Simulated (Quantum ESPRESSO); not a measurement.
# SiC (F-43m): thermal conductivity from displaced supercells, part 3 of 5

Wanted: κ(T) of SiC with its sensitivity to mesh, solver and scattering.

What experiment has found for this phase:
- thermal conductivity 360 W/m/K near room temperature (given in “Combining the AFLOW GIBBS and Elastic Libraries to efficiently and robustly screen thermo-mechanical properties of solids”, 2017, arXiv:1611.05714)

Quantum ESPRESSO 7.5; DFT LDA, scalar-relativistic, plane waves, GBRV ultrasoft pseudopotentials.

So far. Step 2 (A first coarse run): The start is under -4.5 GPa at this level and looks like an insulator or semiconductor on this mesh. Step 3 (Relaxation): After the last step pw.x solved the final cell once more on a basis chosen for it, which moves the energy without moving the atoms. The relaxed cell has a = 4.328 Å (conventional setting).

**4. Ground state at this cell**

A tight ground state at this cell gives the energy of this member; its pressure is the stress at this cutoff, which can carry an offset from the finite basis.

File scf.in:

```
 &control
    calculation='scf',
    prefix='x',
    outdir='./tmp',
    pseudo_dir='./pseudo',
    tprnfor=.true.,
    tstress=.true.,
 /
 &system
    ibrav=0,
    nat=2,
    ntyp=2,
    ecutwfc=45.0,
    ecutrho=270.0,
    occupations='fixed',
    nbnd=6,
 /
 &electrons
    conv_thr=1.0d-12,
    mixing_beta=0.7,
    electron_maxstep=100,
 /
ATOMIC_SPECIES
 Si     28.0850  Si.upf
 C      12.0110  C.upf
CELL_PARAMETERS angstrom
     0.000000000    2.164000000    2.164000000
     2.164000000    0.000000000    2.164000000
     2.164000000    2.164000000    0.000000000
ATOMIC_POSITIONS crystal
 Si     0.000000000   0.000000000   0.000000000
 C      0.250000000   0.250000000   0.250000000
K_POINTS automatic
 12 12 12 0 0 0
```

Command:

```sh
> OMP_NUM_THREADS=1 mpirun -n 8 pw.x -nk 8 -in scf.in > scf.out
```

What it wrote:

```text
[banner, memory and clock lines left out]
Program PWSCF v.7.5

     Message from routine setup:
     using ibrav=0 with symmetry is DISCOURAGED, use correct ibrav instead

     G-vector sticks info

     bravais-lattice index     =            0
     lattice parameter (alat)  =       5.7832  a.u.
     unit-cell volume          =     136.7724 (a.u.)^3
     number of atoms/cell      =            2
     number of atomic types    =            2
     number of electrons       =         8.00
     number of Kohn-Sham states=            6
     kinetic-energy cutoff     =      45.0000  Ry
     charge density cutoff     =     270.0000  Ry
     scf convergence threshold =      1.0E-12
     mixing beta               =       0.7000
     number of iterations used =            8  plain     mixing
     Exchange-correlation= SLA  PZ   NOGX NOGC
                           (   1   1   0   0   0   0   0)

     celldm(1)=   5.783239  celldm(2)=   0.000000  celldm(3)=   0.000000
     celldm(4)=   0.000000  celldm(5)=   0.000000  celldm(6)=   0.000000

     crystal axes: (cart. coord. in units of alat)
               a(1) = (   0.000000   0.707107   0.707107 )
               a(2) = (   0.707107   0.000000   0.707107 )
               a(3) = (   0.707107   0.707107   0.000000 )

     reciprocal axes: (cart. coord. in units 2 pi/alat)
               b(1) = ( -0.707107  0.707107  0.707107 )
               b(2) = (  0.707107 -0.707107  0.707107 )
               b(3) = (  0.707107  0.707107 -0.707107 )

     PseudoPot. # 1 for Si read from file:
     ./pseudo/Si.upf
     Pseudo is Ultrasoft + core correction, Zval =  4.0
     Using radial grid of  899 points,  6 beta functions with:
                l(1) =   0
                l(2) =   0
                l(3) =   1
                l(4) =   1
                l(5) =   2
                l(6) =   2
     Q(r) pseudized with  8 coefficients,  rinner =    0.900   0.900   0.900
                                                       0.900   0.900

     PseudoPot. # 2 for C  read from file:
     ./pseudo/C.upf
     Pseudo is Ultrasoft + core correction, Zval =  4.0
     Using radial grid of  721 points,  4 beta functions with:
                l(1) =   0
                l(2) =   0
                l(3) =   1
                l(4) =   1
     Q(r) pseudized with  8 coefficients,  rinner =    1.100   1.100   1.100

     atomic species   valence    mass     pseudopotential
     Si                4.00    28.08500     Si( 1.00)
     C                 4.00    12.01100     C ( 1.00)

     24 Sym. Ops. (no inversion) found

   Cartesian axes

     site n.     atom                  positions (alat units)
         1        Si     tau(   1) = (   0.0000000   0.0000000   0.0000000  )
         2        C      tau(   2) = (   0.3535534   0.3535534   0.3535534  )

     number of k points=    72
                       cart. coord. in units 2pi/alat
        k(    1) = (   0.0000000   0.0000000   0.0000000), wk =   0.0011574
        k(    2) = (   0.0589256   0.0589256  -0.0589256), wk =   0.0092593
        k(    3) = (   0.1178511   0.1178511  -0.1178511), wk =   0.0092593
        k(    4) = (   0.1767767   0.1767767  -0.1767767), wk =   0.0092593
        k(    5) = (   0.2357023   0.2357023  -0.2357023), wk =   0.0092593
        k(    6) = (   0.2946278   0.2946278  -0.2946278), wk =   0.0092593
        k(    7) = (  -0.3535534  -0.3535534   0.3535534), wk =   0.0046296
        k(    8) = (   0.1178511   0.0000000  -0.0000000), wk =   0.0069444
        k(    9) = (   0.1767767   0.0589256  -0.0589256), wk =   0.0277778
        k(   10) = (   0.2357023   0.1178511  -0.1178511), wk =   0.0277778
        k(   11) = (   0.2946278   0.1767767  -0.1767767), wk =   0.0277778
        k(   12) = (   0.3535534   0.2357023  -0.2357023), wk =   0.0277778
        k(   13) = (  -0.2946278  -0.4124790   0.4124790), wk =   0.0277778
        k(   14) = (  -0.2357023  -0.3535534   0.3535534), wk =   0.0277778
        k(   15) = (  -0.1767767  -0.2946278   0.2946278), wk =   0.0277778
        k(   16) = (  -0.1178511  -0.2357023   0.2357023), wk =   0.0277778
[...]
k(   65) = (  -0.2357023  -0.4714045   0.7071068), wk =   0.0277778
        k(   66) = (  -0.1767767  -0.4124790   0.6481812), wk =   0.0555556
        k(   67) = (  -0.1178511  -0.3535534   0.5892557), wk =   0.0277778
        k(   68) = (  -0.1178511  -0.4714045   0.7071068), wk =   0.0277778
        k(   69) = (  -0.0589256  -0.4124790   0.6481812), wk =   0.0555556
        k(   70) = (   0.0000000  -0.3535534   0.5892557), wk =   0.0277778
        k(   71) = (  -0.7071068   0.2357023   0.0000000), wk =   0.0138889
        k(   72) = (  -0.7071068   0.3535534   0.0000000), wk =   0.0069444

     Dense  grid:    10177 G-vectors     FFT dimensions: (  32,  32,  32)

     Smooth grid:     5601 G-vectors     FFT dimensions: (  25,  25,  25)

     Initial potential from superposition of free atoms

     starting charge       7.9994, renormalised to       8.0000
     Starting wfcs are    8 randomized atomic wfcs

     per-process dynamical memory:    15.0 Mb

     Self-consistent Calculation

     iteration #  1     ecut=    45.00 Ry     beta= 0.70
     Davidson diagonalization with overlap
     ethr =  1.00E-02,  avg # of iterations =  3.1

     total energy              =     -21.03095125 Ry
     estimated scf accuracy    <       0.46461968 Ry

     iteration #  2     ecut=    45.00 Ry     beta= 0.70
     Davidson diagonalization with overlap
     ethr =  5.81E-03,  avg # of iterations =  2.0

     total energy              =     -21.17548797 Ry
     estimated scf accuracy    <       0.16469663 Ry

     iteration #  3     ecut=    45.00 Ry     beta= 0.70
     Davidson diagonalization with overlap
     ethr =  2.06E-03,  avg # of iterations =  1.8

     total energy              =     -21.19923011 Ry
     estimated scf accuracy    <       0.00214020 Ry

     iteration #  4     ecut=    45.00 Ry     beta= 0.70
     Davidson diagonalization with overlap
     ethr =  2.68E-05,  avg # of iterations =  4.4

     total energy              =     -21.20020150 Ry
     estimated scf accuracy    <       0.00108138 Ry

     iteration #  5     ecut=    45.00 Ry     beta= 0.70
     Davidson diagonalization with overlap
     ethr =  1.35E-05,  avg # of iterations =  2.2

     total energy              =     -21.20049918 Ry
     estimated scf accuracy    <       0.00006126 Ry

     iteration #  6     ecut=    45.00 Ry     beta= 0.70
     Davidson diagonalization with overlap
     ethr =  7.66E-07,  avg # of iterations =  2.8

     total energy              =     -21.20050715 Ry
[...]
ethr =  2.61E-12,  avg # of iterations =  5.2

     total energy              =     -21.20050947 Ry
     estimated scf accuracy    <          2.9E-09 Ry

     iteration # 10     ecut=    45.00 Ry     beta= 0.70
     Davidson diagonalization with overlap
     ethr =  2.61E-12,  avg # of iterations =  3.2

     total energy              =     -21.20050947 Ry
     estimated scf accuracy    <          8.4E-11 Ry

     iteration # 11     ecut=    45.00 Ry     beta= 0.70
     Davidson diagonalization with overlap
     ethr =  1.05E-12,  avg # of iterations =  1.9

     total energy              =     -21.20050947 Ry
     estimated scf accuracy    <          3.6E-12 Ry

     iteration # 12     ecut=    45.00 Ry     beta= 0.70
     Davidson diagonalization with overlap
     ethr =  1.00E-13,  avg # of iterations =  2.0

     End of self-consistent calculation

          k = 0.0000 0.0000 0.0000 (   725 PWs)   bands (ev):

    -6.0009   9.4787   9.4787   9.4787  16.0071  16.8172

          k = 0.0589 0.0589-0.0589 (   700 PWs)   bands (ev):

    -5.8625   8.7588   9.3828   9.3828  16.1858  17.0063

          k = 0.1179 0.1179-0.1179 (   703 PWs)   bands (ev):

    -5.4508   7.1122   9.1454   9.1454  15.9682  17.3369

          k = 0.1768 0.1768-0.1768 (   697 PWs)   bands (ev):

    -4.7798   5.1712   8.8668   8.8668  15.6012  17.4104

          k = 0.2357 0.2357-0.2357 (   697 PWs)   bands (ev):

    -3.8855   3.2567   8.6272   8.6272  15.3000  17.1313

          k = 0.2946 0.2946-0.2946 (   703 PWs)   bands (ev):

    -2.8873   1.6111   8.4711   8.4711  15.1151  16.8236

          k =-0.3536-0.3536 0.3536 (   700 PWs)   bands (ev):

    -2.3044   0.8073   8.4174   8.4174  15.0538  16.7018

          k = 0.1179 0.0000-0.0000 (   693 PWs)   bands (ev):

    -5.8163   8.9559   9.1329   9.1329  16.1733  16.6152

          k = 0.1768 0.0589-0.0589 (   693 PWs)   bands (ev):

    -5.4956   7.6718   8.7895   9.0521  15.9072  16.8878

          k = 0.2357 0.1179-0.1179 (   693 PWs)   bands (ev):

    -4.9103   5.8551   8.4687   8.8069  15.6598  17.1497

          k = 0.2946 0.1768-0.1768 (   697 PWs)   bands (ev):

    -4.0868   3.9490   8.2459   8.4651  15.3961  16.9330

          k = 0.3536 0.2357-0.2357 (   702 PWs)   bands (ev):

    -3.1027   2.2047   8.1331   8.1560  15.2239  16.5881

          k =-0.2946-0.4125 0.4125 (   697 PWs)   bands (ev):

    -2.2792   1.0230   7.8775   8.2060  15.2080  16.4127

          k =-0.2357-0.3536 0.3536 (   695 PWs)   bands (ev):

    -2.4896   1.3064   7.7395   8.3826  15.3426  16.4834

          k =-0.1768-0.2946 0.2946 (   696 PWs)   bands (ev):

    -3.4394   2.7545   7.7455   8.6556  15.5743  16.8193

          k =-0.1179-0.2357 0.2357 (   689 PWs)   bands (ev):

    -4.3856   4.5775   7.9087   8.9759  15.8728  17.2771

          k =-0.0589-0.1768 0.1768 (   690 PWs)   bands (ev):

[...]
k =-0.0000-0.1179 0.1179 (   695 PWs)   bands (ev):

[...]
k = 0.2357 0.0000-0.0000 (   693 PWs)   bands (ev):

[...]
k = 0.2946 0.0589-0.0589 (   693 PWs)   bands (ev):

[...]
k = 0.3536 0.1179-0.1179 (   690 PWs)   bands (ev):

[...]
k = 0.4125 0.1768-0.1768 (   698 PWs)   bands (ev):

[...]
k =-0.2357-0.4714 0.4714 (   698 PWs)   bands (ev):

[...]
k =-0.1768-0.4125 0.4125 (   696 PWs)   bands (ev):

[...]
k =-0.1179-0.3536 0.3536 (   695 PWs)   bands (ev):

[...]
k =-0.0589-0.2946 0.2946 (   697 PWs)   bands (ev):

[...]
k = 0.0000-0.2357 0.2357 (   698 PWs)   bands (ev):

[...]
k = 0.3536 0.0000 0.0000 (   681 PWs)   bands (ev):

[...]
k = 0.4125 0.0589-0.0589 (   699 PWs)   bands (ev):

[...]
k = 0.4714 0.1179-0.1179 (   694 PWs)   bands (ev):

[...]
k =-0.1768-0.5303 0.5303 (   701 PWs)   bands (ev):

[...]
k =-0.1179-0.4714 0.4714 (   698 PWs)   bands (ev):

[...]
k =-0.0589-0.4125 0.4125 (   695 PWs)   bands (ev):

[...]
k = 0.0000-0.3536 0.3536 (   688 PWs)   bands (ev):

[...]
k = 0.4714 0.0000-0.0000 (   693 PWs)   bands (ev):

[...]
k = 0.5303 0.0589-0.0589 (   695 PWs)   bands (ev):

[...]
k =-0.1179-0.5893 0.5893 (   700 PWs)   bands (ev):

[...]
k =-0.0589-0.5303 0.5303 (   699 PWs)   bands (ev):

[...]
k = 0.5893 0.0000-0.0000 (   700 PWs)   bands (ev):

[...]
k = 0.0000-0.5893 0.5893 (   700 PWs)   bands (ev):

[...]
k =-0.7071 0.0000 0.0000 (   692 PWs)   bands (ev):

[...]
k = 0.2357 0.1179 0.0000 (   689 PWs)   bands (ev):

[...]
k = 0.2946 0.1768-0.0589 (   699 PWs)   bands (ev):

[...]
k = 0.3536 0.2357-0.1179 (   698 PWs)   bands (ev):

[...]
k = 0.3536 0.1179 0.0000 (   691 PWs)   bands (ev):

[...]
k = 0.4125 0.1768-0.0589 (   693 PWs)   bands (ev):

[...]
k = 0.0000-0.2357 0.3536 (   692 PWs)   bands (ev):

[...]
k = 0.4714 0.1179-0.0000 (   700 PWs)   bands (ev):

[...]
k =-0.1179-0.5893 0.7071 (   693 PWs)   bands (ev):

[...]
k =-0.0589-0.5303 0.6482 (   698 PWs)   bands (ev):

[...]
k =-0.0000-0.4714 0.5893 (   704 PWs)   bands (ev):

[...]
k =-0.7071 0.1179-0.0000 (   702 PWs)   bands (ev):

[...]
k =-0.2357-0.4714 0.7071 (   695 PWs)   bands (ev):

[...]
k =-0.1768-0.4125 0.6482 (   701 PWs)   bands (ev):

[...]
k =-0.1179-0.3536 0.5893 (   694 PWs)   bands (ev):

[...]
k =-0.1179-0.4714 0.7071 (   704 PWs)   bands (ev):

    -1.3268   2.6603   4.8822   5.6756  13.6637  16.7327

          k =-0.0589-0.4125 0.6482 (   703 PWs)   bands (ev):

    -0.7724   2.3451   4.2340   5.4628  14.2147  17.8755

          k = 0.0000-0.3536 0.5893 (   698 PWs)   bands (ev):

    -0.9598   2.4811   4.0359   5.8259  14.5503  18.0920

          k =-0.7071 0.2357 0.0000 (   708 PWs)   bands (ev):

    -0.6133   2.1268   4.8728   5.0039  13.4406  16.5629

          k =-0.7071 0.3536 0.0000 (   700 PWs)   bands (ev):

    -0.5441   2.4131   4.3649   4.6866  14.6484  19.0331

     highest occupied, lowest unoccupied level (ev):     9.4787   10.7798

!    total energy              =     -21.20050947 Ry
     estimated scf accuracy    <          2.6E-13 Ry

     The total energy is the sum of the following terms:
     one-electron contribution =       5.71515549 Ry
     hartree contribution      =       2.29859808 Ry
     xc contribution           =      -8.13795425 Ry
     ewald contribution        =     -21.07630880 Ry

     convergence has been achieved in  12 iterations

     Forces acting on atoms (cartesian axes, Ry/au):

     atom    1 type  1   force =     0.00000000    0.00000000    0.00000000
     atom    2 type  2   force =     0.00000000    0.00000000    0.00000000

     Total force =     0.000000     Total SCF correction =     0.000000

     Computing stress (Cartesian axis) and pressure

          total   stress  (Ry/bohr**3)                   (kbar)     P=        0.29
   0.00000195   0.00000000   0.00000000            0.29        0.00        0.00
   0.00000000   0.00000195  -0.00000000            0.00        0.29       -0.00
   0.00000000  -0.00000000   0.00000195            0.00       -0.00        0.29

     XML data file, charge density, pseudopotentials, collected wavefunctions
```

The job ended after 2.1 s (8 MPI ranks of Arm Neoverse V2, shared host; 13 s of CPU time).

Numbers from this step:

```yaml
volume_per_atom: 10.13 Å³
pressure: 0.02900 GPa
```

On a basis chosen for the relaxed cell the pressure is 0.029 GPa, small enough for phonons.

(Part 3 of 5 ends here.)

[Logs are printed without paths, hosts, clocks, repeated set-up lines and the standing remarks that a program may print on its own settings, such as how far it seeks lower states.]

[Hosts, paths, dates, database ids (printed as entryN), source tags and the programs' standing remarks are cut or masked in the printed files.]

[A step with changed settings may run another functional than the one named; its input shows which.]

[Of the runs on displaced cells, only some may be shown.]
